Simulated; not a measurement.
**Lattice dynamics of Ge (Fd-3m, 2 atoms in the cell)**

Task: relax Ge (Fd-3m, 2 atoms in the cell), then find its harmonic phonons.

Method: DFT PBEsol, scalar-relativistic, plane waves, PAW.

**1. The starting structure**

Symmetry: Fd-3m, No. 227, cubic system. Conventional cell: a = 5.658 Å, b = 5.658 Å, c = 5.658 Å, α = 90.00°, β = 90.00°, γ = 90.00°. Nearest to Ge lie 4 Ge at 2.45 Å.

**2. Bringing the structure to rest**

The cell and atoms are relaxed, since residual forces and stress would shift the frequencies.

Input file input.yaml:

```yaml
crystal:
  lattice:
    - [0.0, 2.82891, 2.82891]
    - [2.82891, 0.0, 2.82891]
    - [2.82891, 2.82891, 0.0]
  atoms:
    - { symbol: Ge, position: [0.0, 0.0, 0.0] }
    - { symbol: Ge, position: [0.25, 0.25, 0.25] }
kpoints:
  mp_grid: { grid: [12, 12, 12] }
hamiltonian:
  xc: pbesol
scf:
  occupations: { method: gaussian, width: 0.1 }
output:
  forces: true
  stress: true
  eigenvalues: true
relax:
  adjacent_minimum: "off"
  f_tol: 0.005
  max_steps: 80
  cell: { stress_tol: 0.05 }
```

Started as:

```bash
$ dft run input.yaml --threads 4 --pin off --max-ram 7168MiB --backend cpu --events-out ev --progress --plain --runs-dir out
```

Numbers of over 12 decimals in the logs are rounded to 6 here.

The log of the run:

```text
Engine: dft, x86_64-unknown-linux-gnu
Pseudopotentials: kind: paw
Pseudopotential: Ge, paw, valence charge 14, recommended cutoff 420 eV (normal), Ge.paw
Functional definition: PBEsol
  exchange = pbesol_x
  correlation = pbesol_c
Crystal: 2 atoms, lattice volume = 45.278 Å³
Basis set: ecut = 420 eV, 893 PW (Γ), exchange–correlation on 54×54×54 points (8 copies of the dense FFT grid, shifted against one another)
Bands: 18, of which v1, the nominal top of the filled ones, is band 14 counted from 1 (13 counted from 0)
Symmetry: 48 space group operations
Space group: Fd-3m (ITA 227), of the structure as read, at distance tolerance 3.6e-5 Å
k-points: 72 of 1728
Non-local potential: Ge, projectors of the file, l = 0: 2, l = 1: 2, l = 2: 3, l = 3: 1
PAW form: soft (Blöchl's): semilocal exchange-correlation on the pseudo side does not see the compensation charge
PAW frozen core: Ge, regenerated for the run's functional, and the local potential with it (the file was generated under x = pbe(κ = 0.804, μ = 0.219515), c = pbe(β = 0.066725))
PAW one-centre angular grid: Ge, 590 points (default); XC on 64 Gauss nodes
Initial density: superposition of atomic densities (neutral atoms: chi_scale 0, normalization atom), corrected by the library's trained network
Initial wavefunctions: pseudopotential atomic-orbital guess
Functional: x = pbesol(κ = 0.804, μ = 0.123457), c = pbesol(β = 0.046)
SCF iter   1: F=—  HF=-8506.993620 eV  |F-HF|=—  |Δ(HF+E_count)|=         —  Δρ=2.52e-3  dr2=3.43e-3  ethr=1.77e-3  ⟨swp⟩=5.7  Hψ=6054  notcnv=0
preconditioner: auto → none  [insulator: Δε(μ)=0.113 eV  Ē_g=23.357 eV  σ=0.100 eV  W_gap=0.52  n_scr=14 (ndim 8)  ℏωp=29.2 eV  f_vac=0.080  D(μ)=0.05/eV (n_scr^D=0)  ε∞_Penn≈2.6]
SCF iter   2: F=—  HF=-8506.992171 eV  |F-HF|=—  |Δ(HF+E_count)|=   1.45e-3  Δρ=1.24e-3  dr2=5.51e-4  ethr=1.23e-5  ⟨swp⟩=2.2  Hψ=2365  notcnv=0
SCF iter   3: F=—  HF=-8506.992287 eV  |F-HF|=—  |Δ(HF+E_count)|=   1.15e-4  Δρ=2.61e-4  dr2=2.28e-5  ethr=1.97e-6  ⟨swp⟩=2.0  Hψ=2305  notcnv=0
SCF iter   4: F=—  HF=-8506.992271 eV  |F-HF|=—  |Δ(HF+E_count)|=   1.54e-5  Δρ=1.62e-4  dr2=6.40e-6  ethr=8.15e-8  ⟨swp⟩=2.0  Hψ=2306  notcnv=0
SCF iter   5: F=—  HF=-8506.992265 eV  |F-HF|=—  |Δ(HF+E_count)|=   6.67e-6  Δρ=2.57e-5  dr2=1.64e-7  ethr=2.29e-8  ⟨swp⟩=2.0  Hψ=2305  notcnv=0
SCF iter   6: F=-8506.992265 eV  HF=-8506.992265 eV  |F-HF|=3.24e-10  |Δ(HF+E_count)|=   1.16e-7  Δρ=9.26e-7  dr2=2.69e-10  ethr=3.57e-10  ⟨swp⟩=5.0  Hψ=5811  notcnv=0
SCF 1 converged in 6 iterations: F = -8506.992265 eV  dr2 = 2.69e-10
  greatest PAW one-centre occupation: 0.998 electrons in one spin orbital (limit 2), on the Ge atom at site 1 (counted from 0), in its partial waves of l = 2
relax step   1: F+E_penalty+E_count = -8506.99226451 eV  Δ(F+E_penalty+E_count) = +0.000e0 eV  max|allowed force component| = 9.252e-18 eV/Å  Δτ_max = 0.0000 Å  P = +0.650 GPa  Ω = 45.278 Å³  (6 SCF iters, dr2 threshold 1.00e-7 eV, accepted)
Crystal: 2 atoms, lattice volume = 45.627 Å³
Initial density: handed on by an earlier stage of this run
Initial wavefunctions: those handed on with the density
iter 1 solved again at ethr=3.07e-7 eV; its pass at ethr=3.10e-3 eV (dr2=8.59e-5 eV) is discarded
SCF iter   1: F=—  HF=-8506.993058 eV  |F-HF|=—  |Δ(HF+E_count)|=         —  Δρ=3.46e-4  dr2=6.44e-5  ethr=3.07e-7  ⟨swp⟩=2.0  Hψ=7009  notcnv=0
preconditioner: auto → Kerker (q_TF=auto, 2.515 Å⁻¹)  [metal: Δε(μ)=0.093 eV  Ē_g=23.373 eV  σ=0.100 eV  W_gap=0.43  n_scr=14 (ndim 8)  ℏωp=29.1 eV  f_vac=0.058  D(μ)=0.05/eV (n_scr^D=0)]
SCF iter   2: F=—  HF=-8506.993054 eV  |F-HF|=—  |Δ(HF+E_count)|=   4.09e-6  Δρ=2.36e-4  dr2=3.54e-5  ethr=2.30e-7  ⟨swp⟩=1.0  Hψ=1296  notcnv=0
SCF iter   3: F=—  HF=-8506.993051 eV  |F-HF|=—  |Δ(HF+E_count)|=   2.78e-6  Δρ=5.38e-5  dr2=2.90e-6  ethr=1.26e-7  ⟨swp⟩=1.2  Hψ=1311  notcnv=0
SCF iter   4: F=—  HF=-8506.993053 eV  |F-HF|=—  |Δ(HF+E_count)|=   1.50e-6  Δρ=2.64e-5  dr2=1.66e-7  ethr=7.14e-10  ⟨swp⟩=3.2  Hψ=5396  notcnv=0
SCF iter   5: F=-8506.993053 eV  HF=-8506.993053 eV  |F-HF|=5.38e-8  |Δ(HF+E_count)|=   2.14e-7  Δρ=8.65e-6  dr2=2.44e-8  ethr=5.93e-10  ⟨swp⟩=5.0  Hψ=5709  notcnv=0
SCF 2 converged in 5 iterations: F = -8506.993053 eV  dr2 = 2.44e-8
relax step   2: F+E_penalty+E_count = -8506.99305278 eV  Δ(F+E_penalty+E_count) = -7.883e-4 eV  max|allowed force component| = 8.789e-17 eV/Å  Δτ_max = 0.0000 Å  P = +0.124 GPa  Ω = 45.627 Å³  energy of the carried Pulay correction = -5.089e-5 eV  (5 SCF iters, dr2 threshold 2.00e-7 eV, accepted)
Crystal: 2 atoms, lattice volume = 45.709 Å³
iter 1 solved again at ethr=1.67e-8 eV; its pass at ethr=3.10e-3 eV (dr2=4.66e-6 eV) is discarded
SCF iter   1: F=—  HF=-8506.993077 eV  |F-HF|=—  |Δ(HF+E_count)|=         —  Δρ=7.96e-5  dr2=3.60e-6  ethr=1.67e-8  ⟨swp⟩=2.0  Hψ=7015  notcnv=0
preconditioner: auto → Kerker (q_TF=auto, 2.514 Å⁻¹)  [metal: Δε(μ)=0.088 eV  Ē_g=23.366 eV  σ=0.100 eV  W_gap=0.41  n_scr=14 (ndim 8)  ℏωp=29.1 eV  f_vac=0.058  D(μ)=0.05/eV (n_scr^D=0)]
SCF iter   2: F=—  HF=-8506.993073 eV  |F-HF|=—  |Δ(HF+E_count)|=   3.53e-6  Δρ=5.50e-5  dr2=2.04e-6  ethr=1.29e-8  ⟨swp⟩=1.0  Hψ=1296  notcnv=0
SCF iter   3: F=—  HF=-8506.993073 eV  |F-HF|=—  |Δ(HF+E_count)|=   5.76e-8  Δρ=1.31e-5  dr2=1.06e-7  ethr=7.29e-9  ⟨swp⟩=2.0  Hψ=1580  notcnv=0
SCF iter   4: F=—  HF=-8506.993073 eV  |F-HF|=—  |Δ(HF+E_count)|=   8.74e-8  Δρ=6.92e-6  dr2=1.22e-8  ethr=1.36e-10  ⟨swp⟩=4.0  Hψ=4604  notcnv=0
SCF iter   5: F=-8506.993073 eV  HF=-8506.993073 eV  |F-HF|=2.64e-9  |Δ(HF+E_count)|=   1.20e-8  Δρ=1.60e-6  dr2=1.09e-9  ethr=4.37e-11  ⟨swp⟩=3.2  Hψ=3773  notcnv=0
SCF 3 converged in 5 iterations: F = -8506.993073 eV  dr2 = 1.09e-9
relax step   3: F+E_penalty+E_count = -8506.99307335 eV  Δ(F+E_penalty+E_count) = -2.056e-5 eV  max|allowed force component| = 1.012e-16 eV/Å  Δτ_max = 0.0000 Å  P = +0.002 GPa  Ω = 45.709 Å³  energy of the carried Pulay correction = -6.289e-5 eV  (5 SCF iters, dr2 threshold 3.82e-8 eV, accepted)
Initial wavefunctions: pseudopotential atomic-orbital guess (no wavefunctions were taken with the density)
iter 1 solved again at ethr=2.30e-7 eV; its pass at ethr=3.10e-3 eV (dr2=6.45e-5 eV) is discarded
SCF iter   1: F=—  HF=-8506.993147 eV  |F-HF|=—  |Δ(HF+E_count)|=         —  Δρ=5.83e-6  dr2=3.13e-9  ethr=2.30e-7  ⟨swp⟩=2.4  Hψ=8884  notcnv=0
eigensolver tolerance schedule: the retry pair's looser diagonalisation over-reported the residual by 20614.68 of it (diagonalisation noise at an unbounded share of the residual, at the tolerance the schedule requests for it); recorded, not acted on — ethr = c·dr2/N_el stays at c = 1.0e-1
preconditioner: auto → Kerker (q_TF=auto, 2.514 Å⁻¹)  [metal: Δε(μ)=0.088 eV  Ē_g=23.367 eV  σ=0.100 eV  W_gap=0.41  n_scr=14 (ndim 8)  ℏωp=29.1 eV  f_vac=0.058  D(μ)=0.05/eV (n_scr^D=0)]
SCF iter   2: F=—  HF=-8506.993143 eV  |F-HF|=—  |Δ(HF+E_count)|=   3.70e-6  Δρ=5.60e-6  dr2=5.96e-9  ethr=1.12e-11  ⟨swp⟩=3.0  Hψ=3116  notcnv=0
SCF iter   3: F=—  HF=-8506.993143 eV  |F-HF|=—  |Δ(HF+E_count)|=   2.22e-9  Δρ=2.66e-6  dr2=1.44e-9  ethr=1.12e-11  ⟨swp⟩=2.0  Hψ=2179  notcnv=0
SCF iter   4: F=—  HF=-8506.993143 eV  |F-HF|=—  |Δ(HF+E_count)|=  5.40e-10  Δρ=2.92e-7  dr2=4.18e-11  ethr=5.14e-12  ⟨swp⟩=2.0  Hψ=1517  notcnv=0
SCF iter   5: F=-8506.993143 eV  HF=-8506.993143 eV  |F-HF|=9.09e-12  |Δ(HF+E_count)|=  8.37e-11  Δρ=1.23e-7  dr2=9.87e-12  ethr=1.00e-12  ⟨swp⟩=5.0  Hψ=4905  notcnv=0
SCF 4 converged in 5 iterations: F = -8506.993143 eV  dr2 = 9.87e-12
relax step   4: F+E_penalty+E_count = -8506.99314292 eV  Δ(F+E_penalty+E_count) = -6.957e-5 eV  max|allowed force component| = 4.568e-17 eV/Å  Δτ_max = 0.0000 Å  P = +0.002 GPa  Ω = 45.709 Å³  stress off target by 2.11e-3 GPa  SCF on the basis re-selected at this cell (its energy is not comparable with the rows above)  (5 SCF iters)
basis re-selected at this cell: Δ(F+E_penalty+E_count) = -6.957e-5 eV, ΔP = -0.000 GPa vs the last step (what re-selecting the basis moved, of the pressure what is left beyond the Pulay correction that the steps carried, after the strain that the cell walked since its last selection, with what the two solves' SCF thresholds leave and, on support functions, any second-order correction that the steps lacked; it is no m [...]
SCF converged after 5 iterations
Free energy (F): -8506.993143 eV
Harris-Foulkes:  -8506.993143 eV  (|F-HF|=9.09e-12)
Internal energy: -8506.992881 eV  (E = F + TS)
E sigma→0 (E₀):  -8506.993012 eV
Entropy (-TS):   -0.000262 eV (-0.131 meV/atom)
Fermi energy:    8.321799 eV
--- Per-component energies (eV) ---
  E_band       = -305.510072
  E_kinetic    = 222.988031
  E_local      = -4957.832617  (includes V_loc(G=0)·N_el)
  E_nonlocal   = 840.244648
  E_hartree    = 2172.516270
  E_xc         = -149.891494
  E_vxc        = -129.403600  (∫ρ·V_xc dr)
  E_paw        = -3958.200306  (= ΣΔE_a)
  E_vpaw       = -626.539941  (= ΣTr[D̂ρ^β])
  E_aug_tail   = 0.000812  (compensation charges beyond the density's cutoff)
  E_ewald      = -2678.654098
  E_core_change = 1.835872  (= ΣΔE_core)
  E_smearing   = -0.000262  (= −TS)
  E_closure    = -0.000000  (closes the sum)
  Σ components = -8506.993143   (vs F -8506.993143, Δ=0.00e0)
--- Forces (eV/Å), atoms counted from 1 ---
  atom   1  Ge     0.00000000     0.00000000    -0.00000000
  atom   2  Ge    -0.00000000    -0.00000000     0.00000000
  max |Σ_I F_I| component: 2.54e-17 eV/Å
--- Stress (GPa, compression-positive) ---
        0.002108       0.000000      -0.000000
       -0.000000       0.002108       0.000000
       -0.000000       0.000000       0.002108
  P = ⅓ Tr σ = 0.0021 GPa (0.021 kbar)
--- Band table (eV; the first three rows and the last of 72) ---
  k-point 0: bands = [... 10 lower, -4.4071, 8.2126, 8.3158, 8.3158, 8.3158, 10.8382, 10.8382, 10.8382]
  k-point 1: bands = [... 10 lower, -4.3228, 6.7376, 8.1500, 8.1500, 9.1994, 11.0594, 11.0594, 11.2110]
  k-point 2: bands = [... 10 lower, -4.0730, 5.1244, 7.7976, 7.7976, 9.1878, 11.5239, 11.5239, 12.3827]
  k-point 71: bands = [... 10 lower, -0.4524, -0.4524, 4.4241, 4.4241, 12.5590, 12.5590, 12.9424, 12.9424]
--- Relaxed structure (3 steps of the walk, 3 accepted, 1 SCFs on fresh bases) ---
  F+E_penalty+E_count = -8506.99314292 eV   max|allowed force component| = 4.568e-17 eV/Å   (the final SCF, on the basis selected at the relaxed cell)
  cell:  # Å, volume = 45.7094 Å³
    - [0, 2.837866, 2.837866]
    - [2.837866, 0, 2.837866]
    - [2.837866, 2.837866, 0]
  atoms:
    - { symbol: Ge, position: [0, 0, 0] }
    - { symbol: Ge, position: [0.25, 0.25, 0.25] }
```

It took 4 s on 4 threads of AMD EPYC 7R43, shared host; peak memory 0.43 GiB; 14 s of CPU time.

Relaxation path:

```tsv
step	energy less that of the first step (eV)	largest force component (eV/Å)	pressure (GPa)	volume (Å³)
1	0.0000	0.0000	0.65	45.28
2	-0.0008	0.0000	0.12	45.63
3	-0.0008	0.0000	0.00	45.71
4*	-0.0009	0.0000	0.00	45.71
```

Relaxation steps marked * repeat the geometry before them on a plane-wave basis chosen anew for their cell, so energy and pressure can jump there.

The run keeps the 48 symmetry operations that it works with, so distortions that break them were not tested.

```tsv
conventional cell, symmetrised	before	after	change
a (Å)	5.658	5.676	+0.3 %
b (Å)	5.658	5.676	+0.3 %
c (Å)	5.658	5.676	+0.3 %
volume (Å³/atom)	22.64	22.85	+1.0 %
```

Final coordinates:

```xyz
2
Lattice="0.0000 2.8379 2.8379 2.8379 0.0000 2.8379 2.8379 2.8379 0.0000" Properties=species:S:1:pos:R:3 pbc="T T T"
Ge    0.0000    0.0000    0.0000
Ge    1.4189    1.4189    1.4189
```

This step gave:

```
pressure          : 0.002108 GPa
volume per atom   : 22.85 Å³
gap on the k-mesh : 0 eV
```

In this step the volume went from 22.64 to 22.85 Å³/atom.

**3. Tight relaxation**

Phonons need a cell at rest on their own settings, so the relaxation is repeated with tight tolerances on forces and stress, using the mesh and the filling of the phonon run that follows.

input.yaml, the sections that differ from step 2:

```yaml
crystal:
  lattice:
    - [0.0, 2.8378663191, 2.8378663191]
    - [2.8378663191, 0.0, 2.8378663191]
    - [2.8378663191, 2.8378663191, 0.0]
  atoms:
    - { symbol: Ge, position: [0.0, 0.0, 0.0] }
    - { symbol: Ge, position: [0.25, 0.25, 0.25] }
scf:
  occupations: { method: methfessel_paxton, width: 0.15 }
relax:
  adjacent_minimum: "off"
  f_tol: 0.001
  max_steps: 60
  cell: { stress_tol: 0.01 }
# kpoints, hamiltonian, output: as in step 2
```

The log of the run:

```text
[...]
Crystal: 2 atoms, lattice volume = 45.709 Å³
Basis set: ecut = 420 eV, 893 PW (Γ), exchange–correlation on 54×54×54 points (8 copies of the dense FFT grid, shifted against one another)
Bands: 18, of which v1, the nominal top of the filled ones, is band 14 counted from 1 (13 counted from 0)
[... 1 set-up line as in the run before ...]
[...]
k-points: 72 of 1728
[...]
k-point 71: bands = [... 10 lower, -0.4522, -0.4522, 4.4243, 4.4243, 12.5591, 12.5591, 12.9425, 12.9425]
--- Relaxed structure (1 steps of the walk, 1 accepted, 1 SCFs on fresh bases) ---
[...]
cell:  # Å, volume = 45.7094 Å³
    - [0.0, 2.8378663191, 2.8378663191]
    - [2.8378663191, 0.0, 2.8378663191]
    - [2.8378663191, 2.8378663191, 0.0]
  atoms:
    - { symbol: Ge, position: [0.0, 0.0, 0.0] }
    - { symbol: Ge, position: [0.25, 0.25, 0.25] }
[key lines of the parts left out:]
SCF converged after 5 iterations
Free energy (F): -8506.992910 eV
Fermi energy:    8.305778 eV
P = ⅓ Tr σ = -0.0079 GPa (-0.079 kbar)
```

It took 2.2 s on 4 threads; peak memory 0.41 GiB; 7.3 s of CPU time.

Little changed from the start: no atom moved by 0.005 Å and no cell edge by 0.1 %.

This step gave:

- pressure: -0.007896 GPa

The forces vanish by symmetry and the pressure is -0.008 GPa, within the tolerances set. The cell now holds 22.85 Å³/atom.

**4. Modes at Γ**

The zone centre is the only wavevector solved here; it holds the modes that light can see, as far as symmetry allows. No field response is asked, since the mesh shows no gap.

input.yaml, as its differences from that of step 3:

```diff
@@ -15,9 +15,4 @@
 output:
-  forces: true
-  stress: true
   eigenvalues: true
-relax:
-  adjacent_minimum: "off"
-  f_tol: 0.001
-  max_steps: 60
-  cell: { stress_tol: 0.01 }
+phonons:
+  method: dfpt
```

The log of the run:

```text
zone centre: on kpoints.mp_grid the ground state, and the responses unless they are solved on pairs of k-points, stand on 163 of the mesh's 1728 k-points, reduced under 8 symmetry operations, with k and −k counted as one. Each operation leaves every solved displacement unchanged or reverses it
[...]
Crystal: 2 atoms, lattice volume = 45.709 Å³
Basis set: ecut = 420 eV, 893 PW (Γ), exchange–correlation on 64×64×64 points (8 copies of the dense FFT grid, shifted against one another)
Bands: 18, of which v1, the nominal top of the filled ones, is band 14 counted from 1 (13 counted from 0)
[... 1 set-up line as in the run before ...]
k-points: 163 of 1728 (irreducible under 8 space group operations, time reversal used)
[...]
SCF iter   1: F=—  HF=-8506.994261 eV  |F-HF|=—  |Δ(HF+E_count)|=         —  Δρ=2.57e-3  dr2=3.69e-3  ethr=1.77e-3  ⟨swp⟩=5.2  Hψ=13468  notcnv=0
[...]
SCF iter  10: F=-8506.992910 eV  HF=-8506.992910 eV  |F-HF|=1.82e-12  |Δ(HF+E_count)|=  3.46e-11  S|Δr|=    0.00e0  Δρ=1.68e-8  dr2=7.25e-14  ethr=1.00e-12  ⟨swp⟩=5.0  Hψ=12580  notcnv=0
SCF 1 converged in 10 iterations: F = -8506.992910 eV  dr2 = 7.25e-14
[...]
DFPT response loops at Γ: preconditioner auto → Kerker (q_TF=auto, 2.514 Å⁻¹) (partly filled bands, converged f_vac=0.058); β = 1.00, the filter's whole step (`scf.mixing.beta` (0.50) is not read by the response loops under this deck's `scf.mixing.preconditioner`; to damp them name `kerker` or `kerker_dos`, under which they read `scf.mixing.beta`, and type it under 1.00, their step now; both keys bind the ground state too); Broyden in place of MSR1
SCF converged after 10 iterations
[...]
Free energy (F): -8506.992910 eV
[...]
Internal energy: -8506.993184 eV  (E = F + TS)
E sigma→0 (E₀):  -8506.992978 eV
Entropy (-TS):   0.000274 eV (0.137 meV/atom)
Fermi energy:    8.305778 eV
[...]
--- Band table (eV; the first three rows and the last of 163) ---
  k-point 0: bands = [... 10 lower, -4.4069, 8.2128, 8.3160, 8.3160, 8.3160, 10.8383, 10.8383, 10.8383]
  k-point 1: bands = [... 10 lower, -4.3226, 6.7378, 8.1501, 8.1501, 9.1995, 11.0595, 11.0595, 11.2111]
  k-point 2: bands = [... 10 lower, -4.0729, 5.1245, 7.7978, 7.7978, 9.1879, 11.5240, 11.5240, 12.3829]
  k-point 162: bands = [... 10 lower, -0.4522, -0.4522, 4.4243, 4.4243, 12.5591, 12.5591, 12.9425, 12.9425]
--- Phonons (Γ-DFPT): 1 representative perturbation + reference, on 163 of 1728 k-points (Σ response iterations 3) ---
  k mesh reduced under 8 symmetry operations, with k and −k counted as one. Each operation leaves every solved displacement unchanged or reverses it
  ASR residual: 4.892e-6 → 0.000e0 eV/Å²; symmetrization residual: 1.393e-12 eV/Å²
  ASR residual per site (eV/Å²): 4.89e-6 4.89e-6
  Γ frequencies (cm⁻¹): 0.00 0.00 0.00 283.16 283.16 283.16
  non-analytic LO–TO correction: not included (Born effective charges unavailable; polar crystals: no LO–TO splitting at Γ)
```

It took 7.7 s on 4 threads; peak memory 0.73 GiB.

The column dr2 measures how far the density is from self-consistency, as an energy; F and HF (Harris–Foulkes) agree once it is small.

Numbers from this step:

* sum-rule residual before enforcement: 4.89e-6 eV/Å²
* point group: m-3m
* highest optical mode at the zone centre (no LO-TO term): 283.2 cm⁻¹
* lowest optical zone-centre mode: 283.2 cm⁻¹

Patterns of degenerate modes are one choice out of their space. Modes at Γ:

```tsv
mode	frequency (cm⁻¹)	symmetry
1	0.0	acoustic
2	0.0	acoustic
3	0.0	acoustic
4	283.2	T2g
5	283.2	T2g
6	283.2	T2g
```

Displacements in mode 6 (283.2 cm⁻¹), the largest set to 1:
```
Ge1  0.00  1.00 -0.06
Ge2  0.00 -1.00  0.06
```

Before it was imposed, the acoustic sum rule was missed by 4.9e-6 eV/Å². Small misses are needed for a sound result but don't prove that mesh and cutoff are converged. The lowest optical mode is real, 283 cm⁻¹.

**5. Summary of results**

| Item | Value |
| --- | --- |
| space group after relaxation (within 0.01 Å) | Fd-3m |
| volume per atom | 22.9 Å³ |
| electronic character | no gap on this mesh |
| highest optical mode at the zone centre (no LO-TO term) | 283 cm⁻¹ |
| lowest optical zone-centre mode | 283 cm⁻¹ |
| imaginary modes at Γ (the only wavevector solved) | none |

In words: The structure is stable against zone-centre distortions, since no mode there is imaginary; other wavevectors were not solved, so zone-boundary instabilities are untested. The optical modes at Γ form one degenerate level at 283 cm⁻¹. No dispersion was computed. Where the functional closes the gap at Γ, the partly filled states at that one point of a Γ-centred mesh soften the zone-centre modes by up to a few per cent. With no gap, or one that is small against the smearing, the frequencies hang on the k mesh and the smearing, most of all near Kohn anomalies. These are harmonic frequencies at zero temperature: anharmonic shifts, linewidths and thermal expansion are left out.

[Logs are printed without paths, hosts, clocks, repeated set-up lines and the standing remarks that a program may print on its own settings, such as how far it seeks lower states.]

[Hosts, paths, dates, database ids (printed as entryN), source tags and the programs' standing remarks are cut or masked in the printed files.]
